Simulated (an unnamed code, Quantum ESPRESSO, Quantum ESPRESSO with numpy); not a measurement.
# Quantum ESPRESSO and the unnamed code on the carriers of CdF2, part 3 of 4

How far can the band-edge numbers of CdF2 be trusted? Compute them twice, with different programs.

Quantum ESPRESSO 7.5 and the unnamed code; DFT LDA, scalar-relativistic, plane waves, GBRV ultrasoft pseudopotentials (the session's first sound run).

So far. Step 2 (Ground state, Quantum ESPRESSO): At this level the gap is 2.93 eV on the k-mesh of the self-consistent run, which can miss the band edges. Step 4 (Effective masses, Quantum ESPRESSO): The refined gap is 2.913 eV, 22 meV under the value on the ground-state mesh, which misses an extremum.

**6. Deformation potentials, Quantum ESPRESSO**

Levels of different cells share no zero. Differences between bands need none; single edges are taken against the potential at the nuclei.

This step gave:

```
bulk modulus                            : 127.6 GPa
conduction volume potential             : -4.605 eV, from the electrostatic potential at the nuclei
valence volume potential                : -1.12 eV, from the electrostatic potential at the nuclei
C11                                     : 203.9 GPa
C12                                     : 88.9 GPa
C44                                     : 25.9 GPa
effective acoustic potentials           : 4.61 eV, electrons, as the scattering model takes them: the volume part, with a shear part where a uniaxial potential or b and d were obtained; below cubic symmetry the r.m.s. over the strain directions that were run, each counted once
volume deformation potential of the gap : -3.486 eV, dE_gap/dlnV
pressure coefficient of the gap         : 27.3 meV/GPa
```

Central differences at +-0.01; hydro per unit volume strain; trig: xy = yz = xz; mean over a degenerate set; potential at the nuclei: smooth potential under a Gaussian of 0.2 Å, mean over atoms; neither reference gives absolute potentials. Deformation, by row:

```csv
strain,band,point,kx (Å⁻¹),ky (Å⁻¹),kz (Å⁻¹),"dE/d(strain), from the electrostatic potential at the nuclei (eV)",the same from the deepest semicore band (eV),lowest branch less the mean (eV),highest branch less the mean (eV)
hydro,conduction,Γ,0,0,0,-4.605,-,-,-
hydro,valence,W,0,0.592,1.184,-1.12,-,-,-
zz,conduction,Γ,0,0,0,-4.604,-,-,-
zz,valence,W,0,0.592,1.184,-1.411,-,-,-
zz,valence,W,0,1.184,0.592,-0.542,-,-,-
trig,conduction,Γ,0,0,0,0.024,-,-,-
trig,valence,W,0,0.592,1.184,-0.009,-,-,-
```

One per cent more volume, by uniform scaling, moves the gap of 2.91 eV by -35 meV.

**7. Zone-centre phonons and dielectric response, Quantum ESPRESSO**

The response to fields and displacements at Γ gives ε∞, the Born charges and the optical modes.

This step: DFT LDA, scalar-relativistic, plane waves, GBRV ultrasoft pseudopotentials (Quantum ESPRESSO 7.5).

ph.in reads:

```
phonons
&inputph
   prefix = 'x'
   outdir = './tmp'
   fildyn = 'g.dyn'
   tr2_ph = 1.0d-16
   epsil = .true.
/
0.000000000 0.000000000 0.000000000
```

scf.in reads:

```
&control
   calculation = 'scf'
   prefix = 'x'
   outdir = './tmp'
   pseudo_dir = './pseudo'
   tprnfor = .true.
   tstress = .true.
/
&system
   ibrav = 0
   nat = 3
   ntyp = 2
   ecutwfc = 45.0
   ecutrho = 270.0
   occupations = 'fixed'
   nbnd = 15
/
&electrons
   conv_thr = 1.0d-12
   mixing_beta = 0.7
   electron_maxstep = 100
/
ATOMIC_SPECIES
 Cd    112.4140  Cd.upf
 F      18.9984  F.upf
CELL_PARAMETERS angstrom
     0.000000000    2.653749197    2.653749197
     2.653749197    0.000000000    2.653749197
     2.653749197    2.653749197    0.000000000
ATOMIC_POSITIONS crystal
 Cd     0.000000000   0.000000000   0.000000000
 F      0.250000000   0.250000000   0.250000000
 F      0.750000000   0.750000000   0.750000000
K_POINTS automatic
 6 6 6 0 0 0
```

Command:

```
> OMP_NUM_THREADS=1 mpirun -n 4 ph.x -nk 4 -in ph.in > ph.out
```

Log:

```text
[banner, memory and clock lines left out]
Program PHONON v.7.5

     ./tmp/x.save/

     IMPORTANT: XC functional enforced from input :
     Exchange-correlation= PZ
                           (   1   1   0   0   0   0   0)
     Any further DFT definition will be discarded
     Please, verify this is what you really want

     G-vector sticks info

     negative rho (up, down):  2.076E-02 0.000E+00
     Reading collected, re-writing distributed wavefunctions in ./tmp/

     Number and degeneracy of irreps per q-point
       N         xq(1)         xq(2)         xq(3)   N irreps
       1   0.000000000   0.000000000   0.000000000       3
        3   3   3

     Calculation of q =    0.0000000   0.0000000   0.0000000

     phonons

     bravais-lattice index     =            0
     lattice parameter (alat)  =       7.0921  a.u.
     unit-cell volume          =     252.2355 (a.u.)^3
     number of atoms/cell      =            3
     number of atomic types    =            2
     kinetic-energy cut-off    =      45.0000  Ry
     charge density cut-off    =     270.0000  Ry
     convergence threshold     =      1.0E-16
     beta                      =       0.7000
     number of iterations used =            4
     Exchange-correlation= PZ
                           (   1   1   0   0   0   0   0)

     celldm(1)=    7.09208  celldm(2)=    0.00000  celldm(3)=    0.00000
     celldm(4)=    0.00000  celldm(5)=    0.00000  celldm(6)=    0.00000

     crystal axes: (cart. coord. in units of alat)
               a(1) = (  0.0000  0.7071  0.7071 )
               a(2) = (  0.7071  0.0000  0.7071 )
               a(3) = (  0.7071  0.7071  0.0000 )

     reciprocal axes: (cart. coord. in units 2 pi/alat)
               b(1) = ( -0.7071  0.7071  0.7071 )
               b(2) = (  0.7071 -0.7071  0.7071 )
               b(3) = (  0.7071  0.7071 -0.7071 )

     Atoms inside the unit cell:

     Cartesian axes

     site n.  atom      mass           positions (alat units)
        1  Cd    112.4140   tau(    1) = (    0.00000    0.00000    0.00000  )
        2  F      18.9984   tau(    2) = (    0.35355    0.35355    0.35355  )
        3  F      18.9984   tau(    3) = (    1.06066    1.06066    1.06066  )

     Computing dynamical matrix for
                    q = (   0.0000000   0.0000000   0.0000000 )

     49 Sym.Ops. (with q -> -q+G )

     G cutoff =  343.9945  (  18883 G-vectors)     FFT grid: ( 40, 40, 40)
     G cutoff =  229.3297  (  10177 G-vectors)  smooth grid: ( 32, 32, 32)
     number of k points=    16
                       cart. coord. in units 2pi/alat
        k(    1) = (   0.0000000   0.0000000   0.0000000), wk =   0.0092593
        k(    2) = (   0.1178511   0.1178511  -0.1178511), wk =   0.0740741
        k(    3) = (   0.2357023   0.2357023  -0.2357023), wk =   0.0740741
        k(    4) = (  -0.3535534  -0.3535534   0.3535534), wk =   0.0370370
        k(    5) = (   0.2357023   0.0000000  -0.0000000), wk =   0.0555556
        k(    6) = (   0.3535534   0.1178511  -0.1178511), wk =   0.2222222
        k(    7) = (  -0.2357023  -0.4714045   0.4714045), wk =   0.2222222
        k(    8) = (  -0.1178511  -0.3535534   0.3535534), wk =   0.2222222
        k(    9) = (   0.0000000  -0.2357023   0.2357023), wk =   0.1111111
        k(   10) = (   0.4714045   0.0000000  -0.0000000), wk =   0.0555556
        k(   11) = (  -0.1178511  -0.5892557   0.5892557), wk =   0.2222222
        k(   12) = (  -0.0000000  -0.4714045   0.4714045), wk =   0.1111111
        k(   13) = (  -0.7071068   0.0000000   0.0000000), wk =   0.0277778
        k(   14) = (  -0.2357023  -0.4714045   0.7071068), wk =   0.2222222
        k(   15) = (  -0.1178511  -0.3535534   0.5892557), wk =   0.2222222
        k(   16) = (  -0.7071068   0.2357023   0.0000000), wk =   0.1111111

     PseudoPot. # 1 for Cd read from file:
     ./pseudo/Cd.upf
     Pseudo is Ultrasoft + core correction, Zval = 12.0
     Using radial grid of  889 points,  6 beta functions with:
                l(1) =   0
                l(2) =   0
                l(3) =   1
                l(4) =   1
                l(5) =   2
                l(6) =   2
     Q(r) pseudized with  6 coefficients,  rinner =    1.000   1.000   1.000
                                                       1.000   1.000

     PseudoPot. # 2 for F  read from file:
     ./pseudo/F.upf
     Pseudo is Ultrasoft, Zval =  7.0
     Using radial grid of  799 points,  4 beta functions with:
                l(1) =   0
                l(2) =   0
                l(3) =   1
                l(4) =   1
     Q(r) pseudized with  8 coefficients,  rinner =    0.950   0.950   0.950

     Mode symmetry, O_h (m-3m)  point group:

     Electric field:
     Dielectric constant
     Born effective charges as d Force / d E

     Atomic displacements:
     There are    3 irreducible representations

     Representation     1      3 modes -  To be done

     Representation     2      3 modes -  To be done

     Representation     3      3 modes -  To be done

     Alpha used in Ewald sum =   2.6000

     negative rho (up, down):  2.076E-02 0.000E+00

     Electric Fields Calculation

      thresh= 1.000E-02 alpha_mix =  0.700 |ddv_scf|^2 =  2.856E-08

      thresh= 1.690E-05 alpha_mix =  0.700 |ddv_scf|^2 =  1.668E-09

      thresh= 4.084E-06 alpha_mix =  0.700 |ddv_scf|^2 =  4.018E-11

      thresh= 6.339E-07 alpha_mix =  0.700 |ddv_scf|^2 =  4.319E-13

      thresh= 6.572E-08 alpha_mix =  0.700 |ddv_scf|^2 =  5.431E-15

      thresh= 7.370E-09 alpha_mix =  0.700 |ddv_scf|^2 =  2.373E-17

     End of electric fields calculation

          Dielectric constant in cartesian axis

          (       2.919963957       0.000000000       0.000000000 )
          (       0.000000000       2.919963957      -0.000000000 )
          (      -0.000000000       0.000000000       2.919963957 )

          Effective charges (d Force / dE) in cartesian axis without acoustic sum rule applied (asr)

           atom    1  Cd    Mean Z*:        2.44849
      Ex  (        2.44849        0.00000        0.00000 )
      Ey  (        0.00000        2.44849        0.00000 )
      Ez  (        0.00000        0.00000        2.44849 )
           atom    2  F     Mean Z*:       -1.22221
      Ex  (       -1.22221       -0.00000       -0.00000 )
      Ey  (        0.00000       -1.22221       -0.00000 )
      Ez  (       -0.00000        0.00000       -1.22221 )
           atom    3  F     Mean Z*:       -1.22221
      Ex  (       -1.22221        0.00000        0.00000 )
      Ey  (        0.00000       -1.22221       -0.00000 )
      Ez  (       -0.00000       -0.00000       -1.22221 )

          Effective charges Sum: Mean:        0.00406
              0.00406        0.00000        0.00000
              0.00000        0.00406        0.00000
              0.00000        0.00000        0.00406

          Effective charges (d Force / dE) in cartesian axis with asr applied:
           atom    1  Cd    Mean Z*:        2.44713
      E*x (        2.44713        0.00000        0.00000 )
      E*y (        0.00000        2.44713        0.00000 )
      E*z (        0.00000        0.00000        2.44713 )
           atom    2  F     Mean Z*:       -1.22357
      E*x (       -1.22357       -0.00000       -0.00000 )
      E*y (       -0.00000       -1.22357       -0.00000 )
      E*z (       -0.00000       -0.00000       -1.22357 )
           atom    3  F     Mean Z*:       -1.22357
      E*x (       -1.22357        0.00000       -0.00000 )
      E*y (       -0.00000       -1.22357       -0.00000 )
      E*z (       -0.00000       -0.00000       -1.22357 )

     Representation #   1 modes #   1   2   3

     Self-consistent Calculation

      thresh= 1.000E-02 alpha_mix =  0.700 |ddv_scf|^2 =  1.253E-06

      thresh= 1.119E-04 alpha_mix =  0.700 |ddv_scf|^2 =  3.637E-09

      thresh= 6.031E-06 alpha_mix =  0.700 |ddv_scf|^2 =  2.201E-11

      thresh= 4.691E-07 alpha_mix =  0.700 |ddv_scf|^2 =  7.811E-14

      thresh= 2.795E-08 alpha_mix =  0.700 |ddv_scf|^2 =  1.672E-16

      thresh= 1.293E-09 alpha_mix =  0.700 |ddv_scf|^2 =  5.645E-18

     End of self-consistent calculation

     Convergence has been achieved

     Representation #   2 modes #   4   5   6

     Self-consistent Calculation

      thresh= 1.000E-02 alpha_mix =  0.700 |ddv_scf|^2 =  7.050E-07

      thresh= 8.396E-05 alpha_mix =  0.700 |ddv_scf|^2 =  5.631E-09

      thresh= 7.504E-06 alpha_mix =  0.700 |ddv_scf|^2 =  4.022E-10

      thresh= 2.005E-06 alpha_mix =  0.700 |ddv_scf|^2 =  6.352E-13

      thresh= 7.970E-08 alpha_mix =  0.700 |ddv_scf|^2 =  7.599E-15

      thresh= 8.717E-09 alpha_mix =  0.700 |ddv_scf|^2 =  4.264E-17

     End of self-consistent calculation

     Convergence has been achieved

     Representation #   3 modes #   7   8   9

     Self-consistent Calculation

      thresh= 1.000E-02 alpha_mix =  0.700 |ddv_scf|^2 =  1.717E-06

      thresh= 1.310E-04 alpha_mix =  0.700 |ddv_scf|^2 =  1.451E-07

      thresh= 3.809E-05 alpha_mix =  0.700 |ddv_scf|^2 =  6.956E-11

      thresh= 8.340E-07 alpha_mix =  0.700 |ddv_scf|^2 =  1.843E-12

      thresh= 1.358E-07 alpha_mix =  0.700 |ddv_scf|^2 =  3.519E-15

      thresh= 5.932E-09 alpha_mix =  0.700 |ddv_scf|^2 =  7.102E-17

     End of self-consistent calculation

     Convergence has been achieved

     Number of q in the star =    1
     List of q in the star:
          1   0.000000000   0.000000000   0.000000000

          Dielectric constant in cartesian axis

          (       2.919963957       0.000000000       0.000000000 )
          (       0.000000000       2.919963957      -0.000000000 )
          (      -0.000000000       0.000000000       2.919963957 )

          Effective charges (d Force / dE) in cartesian axis without acoustic sum rule applied (asr)

           atom    1  Cd    Mean Z*:        2.44849
      Ex  (        2.44849        0.00000        0.00000 )
      Ey  (        0.00000        2.44849        0.00000 )
      Ez  (        0.00000        0.00000        2.44849 )
           atom    2  F     Mean Z*:       -1.22221
      Ex  (       -1.22221       -0.00000       -0.00000 )
      Ey  (        0.00000       -1.22221       -0.00000 )
      Ez  (       -0.00000        0.00000       -1.22221 )
           atom    3  F     Mean Z*:       -1.22221
      Ex  (       -1.22221        0.00000        0.00000 )
      Ey  (        0.00000       -1.22221       -0.00000 )
      Ez  (       -0.00000       -0.00000       -1.22221 )

          Effective charges Sum: Mean:        0.00406
              0.00406        0.00000        0.00000
              0.00000        0.00406        0.00000
              0.00000        0.00000        0.00406

          Effective charges (d Force / dE) in cartesian axis with asr applied:
           atom    1  Cd    Mean Z*:        2.44713
      E*x (        2.44713        0.00000        0.00000 )
      E*y (        0.00000        2.44713        0.00000 )
      E*z (        0.00000        0.00000        2.44713 )
           atom    2  F     Mean Z*:       -1.22357
      E*x (       -1.22357       -0.00000       -0.00000 )
      E*y (       -0.00000       -1.22357       -0.00000 )
      E*z (       -0.00000       -0.00000       -1.22357 )
           atom    3  F     Mean Z*:       -1.22357
      E*x (       -1.22357        0.00000       -0.00000 )
      E*y (       -0.00000       -1.22357       -0.00000 )
      E*z (       -0.00000       -0.00000       -1.22357 )

     Diagonalizing the dynamical matrix

     q = (    0.000000000   0.000000000   0.000000000 )

 **************************************************************************
     freq (    1) =      -0.273996 [THz] =      -9.139528 [cm-1]
     freq (    2) =      -0.273996 [THz] =      -9.139528 [cm-1]
     freq (    3) =      -0.273996 [THz] =      -9.139528 [cm-1]
     freq (    4) =       7.179464 [THz] =     239.481152 [cm-1]
     freq (    5) =       7.179464 [THz] =     239.481152 [cm-1]
     freq (    6) =       7.179464 [THz] =     239.481152 [cm-1]
     freq (    7) =       9.532056 [THz] =     317.955159 [cm-1]
     freq (    8) =       9.532056 [THz] =     317.955159 [cm-1]
     freq (    9) =       9.532056 [THz] =     317.955159 [cm-1]
 **************************************************************************

     Mode symmetry, O_h (m-3m)  point group:

     freq (   1-   3) =         -9.1  [cm-1]   --> T_1u G_15  G_4- I
     freq (   4-   6) =        239.5  [cm-1]   --> T_1u G_15  G_4- I
     freq (   7-   9) =        318.0  [cm-1]   --> T_2g G_25' G_5+ R
```

Hardware: 4 MPI ranks of Arm Neoverse V2, shared host.

ε∞:

```
2.92 0.00 0.00
0.00 2.92 0.00
0.00 0.00 2.92
```

Born charge (rows field, columns displacement), before the sum rule (e), principal values of the symmetric part by kind of site:

```csv
atom,atoms with these values,low,middle,high,mean
Cd1,1,2.45,2.45,2.45,2.45
F2,2,-1.22,-1.22,-1.22,-1.22
```

In full for Cd1:

```
2.45 0.00 0.00
0.00 2.45 0.00
0.00 0.00 2.45
```

Normalised displacements of the dynamical-matrix file; no sum rule. Modes at Γ, with each element's share of the kinetic energy (negative means imaginary):

```csv
mode,frequency (cm⁻¹),symmetry,Cd %,F %
1,-9.1,T_1u G_15 G_4- I,75,25
2,-9.1,T_1u G_15 G_4- I,75,25
3,-9.1,T_1u G_15 G_4- I,75,25
4,239.5,T_1u G_15 G_4- I,25,75
5,239.5,T_1u G_15 G_4- I,25,75
6,239.5,T_1u G_15 G_4- I,25,75
7,318.0,T_2g G_25' G_5+ R,0,100
8,318.0,T_2g G_25' G_5+ R,0,100
9,318.0,T_2g G_25' G_5+ R,0,100
```

Displacements in mode 4 (239.5 cm⁻¹), the largest set to 1:
```
Cd1  0.13 -0.12 -0.34
F2  -0.39  0.35  1.00
F3  -0.39  0.35  1.00
```

Displacements in mode 7 (318.0 cm⁻¹), the largest set to 1:
```
Cd1  0.00  0.00  0.00
F2  -0.37  0.44  1.00
F3   0.37 -0.44 -1.00
```

The three lowest modes stand at up to 9 cm⁻¹ in size, where pure translations would give zero.

**8. Modes, infrared intensities and the static constant, Quantum ESPRESSO**

The dynamical matrix is diagonalised with the sum rule, and the modes' dipoles give the ionic part of the static constant.

dynmat.in reads:

```
&input
   fildyn = 'g.dyn'
   asr = 'simple'
   fileig = 'dynmat.eig'
   lperm = .true.
/
```

Command:

```
> dynmat.x -in dynmat.in > dynmat.out
```

Log:

```text
[banner, memory and clock lines left out]
Program DYNMAT v.7.5

     Reading Dynamical Matrix from file g.dyn
     ...Force constants read
     ...epsilon and Z* read
     A direction for q was not specified:TO-LO splitting will be absent

     Polarizability (A^3 units)
     multiply by 0.609761 for Clausius-Mossotti correction
         5.710746    0.000000   -0.000000
         0.000000    5.710746    0.000000
         0.000000   -0.000000    5.710746

     IR activities are in (D/A)^2/amu units

# mode   [cm-1]    [THz]      IR
    1     -0.00   -0.0000    0.0000
    2     -0.00   -0.0000    0.0000
    3      0.00    0.0000    0.0000
    4    239.75    7.1875    4.8651
    5    239.75    7.1875    4.8651
    6    239.75    7.1875    4.8651
    7    318.19    9.5392    0.0000
    8    318.19    9.5392    0.0000
    9    318.19    9.5392    0.0000

Electronic dielectric permittivity tensor (relative, adimensional)
         2.919964    0.000000   -0.000000
         0.000000    2.919964    0.000000
         0.000000   -0.000000    2.919964

 ... with zone-center polar mode contributions
         7.749705   -0.000000   -0.000000
        -0.000000    7.749705    0.000000
        -0.000000    0.000000    7.749705

0    -0.000000   0.000000   )
 (  0.702883   0.000000     0.077170   0.000000     0.000000   0.000000   )
 ( -0.702883   0.000000    -0.077170   0.000000     0.000000   0.000000   )
     freq (    9) =       9.539200 [THz] =     318.193478 [cm-1]
 ( -0.000000   0.000000     0.000000   0.000000    -0.000000   0.000000   )
 ( -0.000000   0.000000    -0.000000   0.000000    -0.707107   0.000000   )
 (  0.000000   0.000000     0.000000   0.000000     0.707107   0.000000   )
 **************************************************************************
```

Unit eigenvectors of the mass-weighted matrix after the sum rule; no LO-TO term. Modes at Γ, with each element's share of the kinetic energy:

```csv
mode,frequency (cm⁻¹),symmetry,Cd %,F %
1,0.0,T_1u G_15 G_4- I,75,25
2,0.0,T_1u G_15 G_4- I,75,25
3,0.0,T_1u G_15 G_4- I,75,25
4,239.8,T_1u G_15 G_4- I,25,75
5,239.8,T_1u G_15 G_4- I,25,75
6,239.8,T_1u G_15 G_4- I,25,75
7,318.2,T_2g G_25' G_5+ R,0,100
8,318.2,T_2g G_25' G_5+ R,0,100
9,318.2,T_2g G_25' G_5+ R,0,100
```

Each mode apart, no LO-TO term. Infrared lines, with heights relative to the strongest:

```csv
position (cm⁻¹),lines merged,label,"IR intensity, relative"
240,3,T_1u G_15 G_4- I,100
318,3,T_2g G_25' G_5+ R,0.0
```

ε₀ (ions relaxed, fixed cell):

```
7.75 0.00 0.00
0.00 7.75 0.00
0.00 0.00 7.75
```

The highest mode in this list at Γ, 318.2 cm⁻¹, is mostly motion of F (100 % of the kinetic energy). The strongest infrared line lies at 240 cm⁻¹ (T_1u G_15 G_4- I).

[end of part 3 of 4]

[Launcher and loader lines and one remark on files are left out of these logs.]

[Logs are printed without paths, hosts, clocks, repeated set-up lines and the standing remarks that a program may print on its own settings, such as how far it seeks lower states.]

[Hosts, paths, dates, database ids (printed as entryN), source tags and the programs' standing remarks are cut or masked in the printed files.]
